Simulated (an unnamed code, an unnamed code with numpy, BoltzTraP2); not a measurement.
# Band extrema and thermoelectric coefficients of CdTe, part 2 of 2

Aim: where do the bands of CdTe have their extrema, how heavy are electrons and holes, and what Seebeck coefficient follows?

unnamed code; DFT LDA, scalar-relativistic, plane waves, PAW.

So far, gap on the ground-state mesh (eV): step 2 (a first look on a coarse mesh) 0.609; step 3 (k-mesh 8×8×8, smearing width 0.02 eV) 0.611; step 5 (k-mesh 8×8×8, smearing width 0.01 eV, other band count) 0.611.

The database entry behind the starting cell differs from later determinations by our own check (an axis about 1.1 % short against later determinations), so it need not match the best structure at ambient conditions.

## 6. Boltzmann transport at constant relaxation time (continued)

The density of states by energy, zero at the valence-band maximum; read off at these points:

```csv
energy (eV),density of states (states/eV/cell)
-1.50,1.98
-1.40,1.99
-1.34,2.07
-1.30,2.03
-1.20,1.92
-1.10,1.92
-1.00,1.98
-0.90,1.88
-0.80,1.55
-0.70,1.18
-0.60,1.03
-0.50,0.854
-0.40,0.691
-0.30,0.559
-0.20,0.415
-0.10,0.288
0.00,0.023
0.10,0
0.20,0
0.30,0
0.40,0
0.50,0
0.60,0
0.70,0.00400
0.80,0.006
0.90,0.011
1.00,0.009
1.10,0.011
1.20,0.0220
1.30,0.029
1.40,0.0340
1.50,0.034
1.60,0.07
1.70,0.140
1.80,0.261
1.90,0.408
2.00,0.476
2.10,0.518
```

The hot, lightly doped rows show conduction by both carriers. Its onset is set by the gap, which a semilocal level does not get right.

Settings: bands on 18×18×18 points, 1247 star functions (5 a point), sums on 108×108×108; no shift of the gap.

The thermal density-of-states mass of electrons, 0.062 mₑ, differs from 0.050 mₑ from the curvature and the valley count: the sum on the mesh is rough for so light a band.

## 7. BoltzTraP2

BoltzTraP2 reads the same dense bands, as an independent check.

This step: DFT LDA, scalar-relativistic, plane waves, PAW; rigid bands, constant relaxation time (BoltzTraP2 26.3.1).

Launch:

```bash
btp2 -vv -n 4 interpolate -m 3 -e -0.1 -E 0.1 boltztrap.boltztrap
btp2 -vv -n 4 integrate interpolation.bt2 200:900:200
```

Elapsed: 4.7 s, on 4 threads of Intel Xeon Platinum 8488C (Sapphire Rapids), shared host; peak memory 0.5 GiB.

Resolved: 1.6 or more steps of the interpolation mesh to the thermal or Fermi wavevector, and some 400 points in the thermal shell; interpolated between the rows of .condtens and .halltens to the stated doping; x, y and z agree. Transport, by row, the first 40 of 48 rows:

```csv
T (K),"doping (cm^-3, + holes)",mu - E_VBM (eV),S x (uV/K),sigma/tau x (1/(Ω m s)),kappa_e/tau x (W/(m K s)),"R_H xyz, B along z (cm³/C)",resolved by the mesh
200,-1.00e21,1.856,4.1,7.95e19,4.13e14,-0.00513,no
200,-3.00e20,1.616,-23.2,3.06e19,1.27e14,-0.0178,no
200,-1.00e20,1.282,24.3,1.81e19,5.20e13,-0.0519,no
200,-3.00e19,1.027,-109.3,7.22e18,1.89e13,-0.181,no
200,-1.00e19,0.8512,-42.7,3.59e18,1.55e13,-0.537,no
200,-1.00e18,0.6766,-179.7,6.92e17,5.80e11,-3.58,no
200,1.00e18,0.0541,515.6,4.58e16,2.03e11,5.2,no
200,1.00e19,0.0121,321.8,4.65e17,2.03e12,0.522,no
200,3.00e19,-0.0116,235.5,1.44e18,6.05e12,0.175,no
200,1.00e20,-0.0471,142.3,5.43e18,2.06e13,0.0565,no
200,3.00e20,-0.1036,69.2,1.74e19,7.33e13,0.0293,no
200,1.00e21,-0.2274,29.1,4.94e19,2.39e14,0.0053,no
400,-1.00e21,1.851,-43.7,8.30e19,8.51e14,-0.0048,yes
400,-3.00e20,1.607,-30.9,2.83e19,3.00e14,-0.0181,no
400,-1.00e20,1.281,-19,1.51e19,1.33e14,-0.0593,no
400,-3.00e19,1.009,-67.7,6.10e18,6.74e13,-0.223,no
400,-1.00e19,0.8372,-94.1,3.10e18,2.39e13,-0.597,no
400,-1.00e18,0.6458,-200.5,4.49e17,1.64e12,-5.35,no
400,1.00e18,0.1467,599.1,5.24e16,3.65e11,6.43,yes
400,1.00e19,0.0658,401.2,5.27e17,3.67e12,0.646,yes
400,3.00e19,0.0248,307.3,1.60e18,1.11e13,0.218,yes
400,1.00e20,-0.0275,205.9,5.46e18,3.88e13,0.0684,yes
400,3.00e20,-0.0944,119.7,1.65e19,1.29e14,0.0241,no
400,1.00e21,-0.2235,61.7,4.96e19,4.65e14,0.00568,no
600,-1.00e21,1.843,-65.9,8.35e19,1.20e15,-0.0047,yes
600,-3.00e20,1.59,-45.5,2.84e19,5.12e14,-0.0181,yes
600,-1.00e20,1.274,-36.1,1.45e19,2.05e14,-0.0607,no
600,-3.00e19,0.9966,-57.3,6.38e18,9.60e13,-0.217,no
600,-1.00e19,0.8213,-102.3,2.89e18,3.53e13,-0.632,no
600,-1.00e18,0.6121,-237.1,3.76e17,3.50e12,-6.09,no
600,1.00e18,0.2533,631.3,5.38e16,1.13e12,6.13,yes
600,1.00e19,0.1332,445.4,5.33e17,5.58e12,0.662,yes
600,3.00e19,0.0738,351.4,1.60e18,1.68e13,0.222,yes
600,1.00e20,0.0028,249.4,5.37e18,5.75e13,0.0672,yes
600,3.00e20,-0.078,161.6,1.60e19,1.84e14,0.0221,no
600,1.00e21,-0.2161,89,4.95e19,6.54e14,0.00576,yes
800,-1.00e21,1.832,-81.1,8.26e19,1.56e15,-0.00469,yes
800,-3.00e20,1.569,-63.9,2.87e19,7.43e14,-0.0182,yes
800,-1.00e20,1.264,-49.2,1.41e19,2.82e14,-0.0618,no
800,-3.00e19,0.9838,-70.1,6.35e18,1.18e14,-0.217,no
```

Where its mesh resolves the carriers it lies within 2 µV/K of the own sums, in the mean over directions.

## 8. Results

```yaml
gap: 0.611 eV, direct
valence_band_maximum: Γ
conduction_band_minimum: Γ
electron_masses_m: 0.0501, 0.0501, 0.0501
hole_masses_along_100_from_the_top_branch_down_m: 0.48, 0.48, 0.0507
hole_masses_along_111_from_the_top_branch_down_m: 1.04, 1.04, 0.0456
seebeck_coefficient_at_300_k_p_type_1e19_cm_minus3_x_y_z: 363, 363, 363 µV/K
```

In words: CdTe has a direct gap of 0.61 eV at this level, from Γ to Γ, with conductivity masses of 0.050 mₑ (from the curvature) for electrons and 0.53 mₑ (thermal average) for holes. The conduction valley is nearly isotropic. It turns non-parabolic quickly (1.6 per eV), so the mass rises with filling. The valence top is 3-fold degenerate, so holes have several branches whose masses depend on direction. Spin–orbit coupling, left out here, would split a branch off, which lowers the hole density of states and the p-type Seebeck coefficient. At 1e20 cm⁻³ and 300 K the power factor over τ is larger for holes, by a factor of 40; equal relaxation times are assumed, which favours heavy bands. At low doping and high temperature, carriers excited across this gap cut the Seebeck coefficient and raise the Lorenz number. BoltzTraP2 and the finer own interpolation differ by 2 µV/K in the median over 6 shared points, 2 at most. In a two-band k·p picture mₑ/m* = 1 + E_P/E_g, which gives a Kane energy of 12 eV: the mass scales with the gap, so a level that opens the gap makes the electrons heavier. Between 1e17 and 1e18 cm⁻³ the Seebeck coefficient of holes falls by 198 µV/K, the (k/e) ln 10 = 198 µV/K a decade of a non-degenerate gas. The Lorenz number goes from 1.83 there (1.86 for one parabolic band at constant τ) to 2.35 at 1e21 cm⁻³, near the degenerate limit of 2.44, in 1e-8 V²/K². Semilocal functionals usually give gaps that are too small, and light masses that are too light along with them. Spin–orbit coupling is left out, which can shift and split bands of the heavier elements.

[Launcher and loader lines and one remark on files are left out of these logs.]

[Logs are printed without paths, hosts, clocks, repeated set-up lines and the standing remarks that a program may print on its own settings, such as how far it seeks lower states.]

[Hosts, paths, dates, database ids (printed as entryN), source tags and the programs' standing remarks are cut or masked in the printed files.]
